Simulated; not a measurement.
# Phonon-limited resistivity of NbC (Fm-3m), part 2 of 4

Aim: how strongly do electrons couple to phonons in NbC (Fm-3m), and what resistivity does that give?

DFT PBE, scalar-relativistic, plane waves, PAW.

So far. Step 2 (Relaxing cell and atoms): The largest force is now zero by symmetry and the largest stress component 0.0097 GPa, small enough for phonons. The relaxed cell has a = 4.485 Å (conventional setting).

## 3. Lattice stability: q 2×2×2, k 6×6×6

Before any scattering is computed, the phonons show whether the structure is a minimum.

The input, input.yaml:

```yaml
crystal:
  lattice:
    - [0.0, 2.2427187086, 2.2427187086]
    - [2.2427187086, 0.0, 2.2427187086]
    - [2.2427187086, 2.2427187086, 0.0]
  atoms:
    - { symbol: Nb, position: [0.0, 0.0, 0.0] }
    - { symbol: C, position: [0.5, 0.5, 0.5] }
kpoints:
  mp_grid: { grid: [6, 6, 6] }
hamiltonian:
  xc: pbe
scf:
  occupations: { method: methfessel_paxton, width: 0.2 }
output:
  eigenvalues: true
phonons:
  method: dfpt
  qmesh: [2, 2, 2]
  temperatures: { t_max: 1000, t_step: 50 }
  qpath:
    path:
      - [[0.0, 0.0, 0.0], [0.5, 0.0, 0.5], [0.625, 0.25, 0.625]]
      - [[0.375, 0.375, 0.75], [0.0, 0.0, 0.0], [0.5, 0.5, 0.5], [0.5, 0.25, 0.75], [0.5, 0.0, 0.5]]
    npoints: 10
```

Command:

```sh
> dft run input.yaml --threads 4 --pin off --max-ram 10240MiB --backend cpu --events-out ev --progress --plain --runs-dir out
```

Numbers of over 12 decimals in the logs are rounded to 6 here.

The program printed:

```text
[...]
Crystal: 2 atoms, lattice volume = 22.561 Å³
Basis set: ecut = 420 eV, 459 PW (Γ), exchange–correlation on 48×48×48 points (8 copies of the dense FFT grid, shifted against one another)
Bands: 13, of which v1, the nominal top of the filled ones, is band 9 counted from 1 (8 counted from 0)
Symmetry: 48 space group operations
k-points: 16 of 216
[...]
SCF iter   1: F=—  HF=-4804.336224 eV  |F-HF|=—  |Δ(HF+E_count)|=         —  Δρ=2.73e-3  dr2=1.06e-3  ethr=1.77e-3  ⟨swp⟩=5.1  Hψ=2402  notcnv=0  defer=1
automatic band count: the SCF goes on with 17 bands, as 13 were too few: the levels above may hold too much charge
[...]
SCF iter   2: F=—  HF=-4804.336132 eV  |F-HF|=—  |Δ(HF+E_count)|=   9.16e-5  S|Δr|=    0.00e0  Δρ=1.37e-3  dr2=2.73e-4  ethr=6.26e-6  ⟨swp⟩=1.7  Hψ=431  notcnv=0  defer=1
[...]
SCF iter   6: F=-4804.336156 eV  HF=-4804.336156 eV  |F-HF|=1.82e-12  |Δ(HF+E_count)|=   1.95e-9  S|Δr|=    0.00e0  Δρ=1.41e-7  dr2=2.06e-12  ethr=1.00e-12  ⟨swp⟩=6.9  Hψ=1395  notcnv=0
SCF 1 converged in 6 iterations: F = -4804.336156 eV  dr2 = 2.06e-12
[...]
phonons: the bands overlap, so this run is a metal and interpolates without the dipole-dipole term. If the crystal is really an insulator or semiconductor, its LO-TO splitting is missing
NSCF: frozen V_eff on 16 k-points
[...]
DFPT response loops at q = (0, 0, 0) (fractional): preconditioner auto → Kerker (q_TF=auto, 2.603 Å⁻¹) (partly filled bands, converged f_vac=0.000); β = 1.00, the filter's whole step (`scf.mixing.beta` (0.50) is not read by the response loops under this deck's `scf.mixing.preconditioner`; to damp them name `kerker` or `kerker_dos`, under which they read `scf.mixing.beta`, and type it under 1.00, their step now; both keys bind the ground state too); Broyden in place of MSR1
[...]
SCF converged after 6 iterations
Stability not checked: this state was not tested for a lower state beside it, because cold or Methfessel-Paxton smearing, or corrected tetrahedra, fill the levels in a way that the test cannot read (fill_not_monotonic; see scf.lower_state_search)
Free energy (F): -4804.336156 eV
[...]
Internal energy: -4804.333585 eV  (E = F + TS)
E sigma→0 (E₀):  -4804.335514 eV
Entropy (-TS):   -0.002572 eV (-1.286 meV/atom)
Fermi energy:    18.543500 eV
[...]
--- Band table (eV; the first three rows and the last of 16) ---
  k-point 0: bands = [... 5 lower, 17.2968, 17.2968, 17.2968, 18.3296, 18.3296, 18.3296, 18.9352, 18.9352, ... 4 higher]
  k-point 1: bands = [... 5 lower, 15.2796, 15.7609, 15.7609, 18.1207, 18.1207, 19.2139, 22.0151, 22.0151, ... 4 higher]
  k-point 2: bands = [... 5 lower, 12.6713, 14.0786, 14.0786, 19.6439, 19.6439, 20.4290, 25.4970, 25.4970, ... 4 higher]
  k-point 15: bands = [... 5 lower, 14.1984, 14.3977, 14.6207, 18.8036, 21.1357, 21.7787, 22.8483, 24.4428, ... 4 higher]
--- Phonons (Γ-DFPT): 2 representative perturbations + reference (Σ response iterations 6) ---
  ASR residual: 4.586e-5 → 0.000e0 eV/Å²; symmetrization residual: 1.321e-6 eV/Å²
  ASR residual per site (eV/Å²): 4.59e-5 3.83e-5
  Γ frequencies (cm⁻¹): 0.00 0.00 0.00 477.87 477.87 477.87
--- Phonons (arbitrary-q DFPT): 3 irreducible q on the 2×2×2 mesh ---
  q = [0.0000, 0.0000, 0.0000] (star 1, of the zone-centre solve; hermiticity 2.96e-7, symmetrization 6.00e-14): -0.00 0.00 0.00 477.87 477.87 477.87
  q = [0.0000, 0.0000, -0.5000] (star 4, 2 solved perturbations on 68 of 216 k-point pairs; hermiticity 2.74e-14, symmetrization 5.47e-14): 130.18 130.18 223.41 585.26 585.26 663.94
  q = [0.0000, -0.5000, -0.5000] (star 3, 4 solved perturbations in 152 linear systems a pass and spin channel, the states on 46 of 216 k-point pairs; hermiticity 2.25e-7, symmetrization 6.31e-14): 193.26 193.26 238.29 501.63 501.63 561.40
  sum rule: each row above includes the acoustic sum rule's correction from the zone centre's row sums; it moved no ω² by more than (0.93 cm⁻¹)²
  mesh force constants: q→R imaginary residual 9.39e-18; ASR residual 4.586e-5 → 0.000e0 eV/Å²; symmetrization residual 1.066e-14 eV/Å²
  interpolated dispersion: 62 rows × 6 modes
  density of states and harmonic sums: on the 24×24×24 q-mesh, interpolated from the force constants of a 2×2×2 supercell (no non-analytic term)
  largest difference from the sums on the solved wave vectors: F 5.30e-2 eV, S 8.53e-5 and C_V 3.23e-5 eV/K
  zero-point energy: 0.136879 eV/cell   skipped modes (ω ≤ 0): 3   left out of the sums: 3.62e-5 of the cell's modes: C_V's classical limit lies that fraction below 3 k_B per atom; for a crystal, a wire or a layer, F and S can be off by more, and a phonons.interpolated_qmesh denser along its periods is the remedy for the sampling
```

Run time: 3.2 s. Hardware: 4 threads of Arm Neoverse V2, shared host; peak memory 0.4 GiB; 11 s of CPU time.

The column dr2 measures how far the density is from self-consistency, as an energy; F and HF (Harris–Foulkes) agree once it is small.

Numbers from this step:

* zero point energy: 0.1369 eV/cell
* share of imaginary modes in the plain interpolation between solved wavevectors: 0
* highest frequency, solved or plainly interpolated: 663.9 cm⁻¹
* Debye temperature (second moment): 776 K

Solved on the 2×2×2 mesh alone; all other wavevectors are interpolated. The phonon branches at the labelled points (cm⁻¹):

```tsv
point	branch 1	branch 2	branch 3	branch 4	branch 5	branch 6
Γ	0	0	0	478	478	478
halfway	142	142	183	524	524	550
X	193	193	238	502	502	561
halfway	188	197	233	510	520	568
U	176	204	217	531	561	581
jump to K	176	204	217	531	561	581
halfway	125	145	187	535	556	585
Γ	0	0	0	478	478	478
halfway	114	114	174	530	530	574
L	130	130	223	585	585	664
halfway	156	174	220	559	577	621
W	186	208	208	539	569	569
halfway	190	196	228	521	530	571
X	193	193	238	502	502	561
```

The phonon branches as a text plot (rows in cm⁻¹):

```
    650 |                                      ******
    622 |                                     *      **
    595 |                  ******            *  *****  **
    567 |       ***********    ***          * **   **************
    539 |    ***        ************       ***         *******
    512 |   *************        ****     **                  ***
    484 |***                        ******
    456 |
    429 |
    401 |
    373 |
    346 |
    318 |
    290 |
    263 |
    235 |         *******                       *****        ****
    207 |       **    **********              **     **********
    180 |      * ********** *** **          **        ***********
    152 |    ****          ******          *       *****
    124 |   ***                *****      * ********
     97 |  **                     ***    * *
     69 |  *                        *    **
     41 | *                          *  *
     14 |*                            **
         Γ           X  U|K            Γ         L        W     X
```

Lowest modes at the softest wavevector of the mesh. The modes at q = (0.000, 0.500, 0.000) (shares of kinetic energy by element, %):

```tsv
mode	frequency (cm⁻¹)	Nb %	C %
1	130.2	100	0
2	130.2	100	0
3	223.4	100	0
4	585.3	0	100
5	585.3	0	100
6	663.9	0	100
```

Displacements in mode 1 (130.2 cm⁻¹), the largest set to 1, in the home cell:
```
Nb1 0.00 1.00 1.00
C2  0.00 0.00 0.00
```

Displacements in mode 6 (663.9 cm⁻¹), the largest set to 1, in the home cell:
```
Nb1  0.00  0.00  0.00
C2   1.00 -1.00  1.00
```

Among the solved wavevectors the lowest mode, translations apart, is 130 cm⁻¹, so these are real on this k mesh.

## 4. Resistivity: q 2×2×2, k 6×6×6, scattering 12×12×12

A first run on coarse meshes.

Changes to input.yaml since step 3:

```diff
@@ -25 +25,6 @@
     npoints: 10
+  electrical_resistivity:
+    mesh: [12, 12, 12]
+    temperatures: [20.0, 50.0, 80.0, 100.0, 150.0, 200.0, 273.0, 300.0, 400.0, 500.0, 600.0, 800.0]
+  superconductivity: { mesh: [12, 12, 12], eliashberg_equations: false }
+  electron_occupations: "off"
```

The program printed:

```text
[...]
Crystal: 2 atoms, lattice volume = 22.561 Å³
Basis set: ecut = 420 eV, 459 PW (Γ), exchange–correlation on 48×48×48 points (8 copies of the dense FFT grid, shifted against one another)
Bands: 13, of which v1, the nominal top of the filled ones, is band 9 counted from 1 (8 counted from 0)
Symmetry: 48 space group operations
k-points: 16 of 216
[...]
SCF iter   1: F=—  HF=-4804.336224 eV  |F-HF|=—  |Δ(HF+E_count)|=         —  Δρ=2.73e-3  dr2=1.06e-3  ethr=1.77e-3  ⟨swp⟩=5.1  Hψ=2402  notcnv=0  defer=1
[...]
SCF iter   6: F=-4804.336156 eV  HF=-4804.336156 eV  |F-HF|=1.82e-12  |Δ(HF+E_count)|=   1.95e-9  S|Δr|=    0.00e0  Δρ=1.41e-7  dr2=2.06e-12  ethr=1.00e-12  ⟨swp⟩=6.9  Hψ=1395  notcnv=0
SCF 1 converged in 6 iterations: F = -4804.336156 eV  dr2 = 2.06e-12
[...]
Bands: 17, of which v1, the nominal top of the filled ones, is band 9 counted from 1 (8 counted from 0)
SCF iter   1: F=—  HF=-4804.336224 eV  |F-HF|=—  |Δ(HF+E_count)|=         —  Δρ=2.73e-3  dr2=1.06e-3  ethr=1.77e-3  ⟨swp⟩=5.1  Hψ=1345  notcnv=0  defer=1
[...]
SCF iter   6: F=-4804.336156 eV  HF=-4804.336156 eV  |F-HF|=0.00e0  |Δ(HF+E_count)|=   1.95e-9  S|Δr|=    0.00e0  Δρ=1.40e-7  dr2=2.03e-12  ethr=1.00e-12  ⟨swp⟩=1.9  Hψ=690  notcnv=0
SCF 2 converged in 6 iterations: F = -4804.336156 eV  dr2 = 2.03e-12
[...]
SCF converged after 6 iterations
[...]
Free energy (F): -4804.336156 eV
[...]
Internal energy: -4804.333585 eV  (E = F + TS)
E sigma→0 (E₀):  -4804.335514 eV
Entropy (-TS):   -0.002572 eV (-1.286 meV/atom)
Fermi energy:    18.543500 eV
[...]
--- Band table (eV; the first three rows and the last of 16) ---
  k-point 0: bands = [... 5 lower, 17.2968, 17.2968, 17.2968, 18.3296, 18.3296, 18.3296, 18.9352, 18.9352, ... 4 higher]
  k-point 1: bands = [... 5 lower, 15.2796, 15.7609, 15.7609, 18.1207, 18.1207, 19.2139, 22.0151, 22.0151, ... 4 higher]
  k-point 2: bands = [... 5 lower, 12.6713, 14.0786, 14.0786, 19.6439, 19.6439, 20.4290, 25.4970, 25.4970, ... 4 higher]
  k-point 15: bands = [... 5 lower, 14.1984, 14.3977, 14.6207, 18.8036, 21.1357, 21.7787, 22.8483, 24.4428, ... 4 higher]
[...]
ASR residual: 4.926e-5 → 0.000e0 eV/Å²; symmetrization residual: 3.057e-7 eV/Å²
  ASR residual per site (eV/Å²): 4.93e-5 3.65e-5
  Γ frequencies (cm⁻¹): 0.00 0.00 0.00 477.87 477.87 477.87
--- Phonons (arbitrary-q DFPT): 3 irreducible q on the 2×2×2 mesh ---
[...]
interpolated dispersion: 62 rows × 6 modes
[...]
--- Electrical resistivity: potentials and phonons of a 2×2×2 supercell ---
  scattering by harmonic phonons alone, with no dipole-dipole term; scattering by other electrons, impurities, surfaces and spin disorder is left out, and so is spin–orbit coupling
  the resistivity is that of a variational response, whose dependence on the energy is improved iteratively
  at the Fermi level of each mesh (of a tensor a third of its trace):
           mesh   spin    states/(eV spin)  plasma energy (eV)         λ      λ_tr    ħω_log (meV)
       12×12×12                     0.3675              7.3471    0.7689    0.9070          29.119
          6×6×6                     0.3326              6.6676    0.6702    0.7880          28.576
          3×3×3                     0.2925              6.7895    0.5903    0.6472          25.569
  resistivity on the deck's mesh, µΩ·cm:
     T (K)       trace/3  mesh converged            xx            yy            zz    lowest order   relaxation time
     20.00     8.6903e-4              no     8.6903e-4     8.6903e-4     8.6903e-4       2.1496e-3         1.2618e-3
     50.00     2.4686e-1              no     2.4686e-1     2.4686e-1     2.4686e-1       4.4732e-1         2.5122e-1
     80.00      1.4191e0              no      1.4191e0      1.4191e0      1.4191e0        1.8699e0          1.3089e0
    100.00      2.5878e0              no      2.5878e0      2.5878e0      2.5878e0        3.0661e0          2.2995e0
    150.00      5.9081e0              no      5.9081e0      5.9082e0      5.9081e0        6.3574e0          5.0819e0
    200.00      9.4261e0              no      9.4261e0      9.4261e0      9.4261e0        9.8893e0          8.0734e0
    273.00      1.4726e1              no      1.4726e1      1.4726e1      1.4726e1        1.5219e1          1.2624e1
    300.00      1.6696e1              no      1.6696e1      1.6696e1      1.6696e1        1.7199e1          1.4320e1
    400.00      2.3919e1              no      2.3919e1      2.3919e1      2.3919e1        2.4476e1          2.0549e1
    500.00      3.0996e1              no      3.0996e1      3.0996e1      3.0996e1        3.1637e1          2.6660e1
    600.00      3.7958e1              no      3.7958e1      3.7958e1      3.7958e1        3.8705e1          3.2673e1
    800.00      5.1684e1              no      5.1684e1      5.1684e1      5.1684e1        5.2677e1          4.4533e1
  mean free path at 20 K (of a tensor a third of its trace): 97174 nm by what each carries, 84263 by the Fermi surface alone
  Hall coefficient in a weak field at 20 K (a third of the trace): -1.144e-10 m³/C (as a tensor it moves by 1.9 % between the two finest meshes); by each state's relaxation time: -1.544e-10 m³/C; by a constant relaxation time: -8.813e-11 m³/C
[...]
the resistivity times a path that all electrons share, by the Fermi surface of the deck's mesh alone (a third of the trace): 7.323e-16 Ω·m²
  not converged in the mesh (λ; λ_tr; the resistivity at 20 K by 15.24 %; the resistivity at 50 K by 10.95 %; the resistivity at 80 K by 9.33 %; the resistivity at 100 K by 8.65 %; the resistivity at 150 K by 7.72 %; the resistivity at 200 K by 7.12 %; the resistivity at 273 K by 6.53 %; the resistivity at 300 K by 6.39 %; the resistivity at 400 K by 6.11 %; the resistivity at 500 K by 6.12 %; the resistivity at 600  [...]
  vibrations of 8 cells: unjudged by the run; compare a larger repeat
  the changes of the potential over all sites missed a rigid shift's by 0.00 % (the site terms' by 0.02 %)
  between the force constants' wavevectors the phonons are obtained by Fourier interpolation alone: phonons.electron_occupations is off
--- Superconductivity: potentials and phonons of a 2×2×2 supercell ---
  pairing by harmonic phonons, in the closed forms alone; spin fluctuations are left out, and so is spin–orbit coupling
           mesh         λ    ħω_log (meV)  μ* declared at (meV)
       12×12×12    0.7689          29.119               40.423
          6×6×6    0.6702          28.576               39.541
          3×3×3    0.5903          25.569               35.928
  λ by the species' shares of the modes' patterns: Nb 0.5690, C 0.1999
  transition temperature on the deck's mesh (K), isotropic and anisotropic, restricted to the Fermi surface (FSR) and over the full bandwidth (FBW), and the last with the density of states resolved in a narrower window:
        μ*   McMillan   Allen–Dynes      iso. FSR      iso. FBW    aniso. FSR    aniso. FBW  narrow window
      0.08     16.667        17.559             -             -             -             -              -
      0.10     14.571        15.274             -             -             -             -              -
      0.12     12.569        13.119             -             -             -             -              -
      0.13     11.607        12.093             -             -             -             -              -
      0.14     10.674        11.101             -             -             -             -              -
      0.16      8.903         9.230             -             -             -             -              -
      0.20      5.786         5.968             -             -             -             -              -
  not judged without the Eliashberg equations: between neighbouring meshes, the two finest first, λ moves by 12.83 % and 11.92 %
  vibrations of 8 cells: unjudged by the run; compare a larger repeat
[...]
```

Wall time 16 s (4 threads); peak memory 0.53 GiB.

Numbers from this step:

```yaml
resistivity_at_300_k: 16.7 μΩ cm
coupling_constant_lambda: 0.7689
density_of_states_at_the_fermi_level: 0.3675 states/eV a spin and cell
log_mean_phonon_energy_omega_log: 29.12 meV
transport_coupling_constant_lambda_tr: 0.907, 0.907, 0.907 (xx, yy, zz)
drude_plasma_energy: 7.347, 7.347, 7.347 eV (xx, yy, zz)
resistivity_times_mean_free_path: 7.323, 7.323, 7.323 × 10⁻¹⁶ Ω m² (xx, yy, zz)
second_moment_phonon_energy_omega: 40.42 meV
coupling_lambda_by_branch: 0.207, 0.126, 0.238, 0.0656, 0.0611, 0.071 (branches by rank of frequency)
```

Phonon-limited, linearised Boltzmann equation on a 12x12x12 mesh. Table of resistivity, along x by temperature:

```tsv
temperature (K)	resistivity, along x (μΩ cm)
20	8.7e-4
50	0.247
80	1.42
100	2.59
150	5.91
200	9.43
273	14.7
300	16.7
400	23.9
500	31
600	38.0
800	51.7
```

By its own test the run is not converged in the mesh. λ = 0.769 and 16.7 μΩ cm at 300 K. The run's own test puts 6 % between its two finest meshes on the component of the resistivity at 300 K that moves most, so it is not converged. By the run's own test λ moves by 13 % between its two finest scattering meshes.

(Continued in part 3 of 4.)

[Logs are printed without paths, hosts, clocks, repeated set-up lines and the standing remarks that a program may print on its own settings, such as how far it seeks lower states.]

[Hosts, paths, dates, database ids (printed as entryN), source tags and the programs' standing remarks are cut or masked in the printed files.]
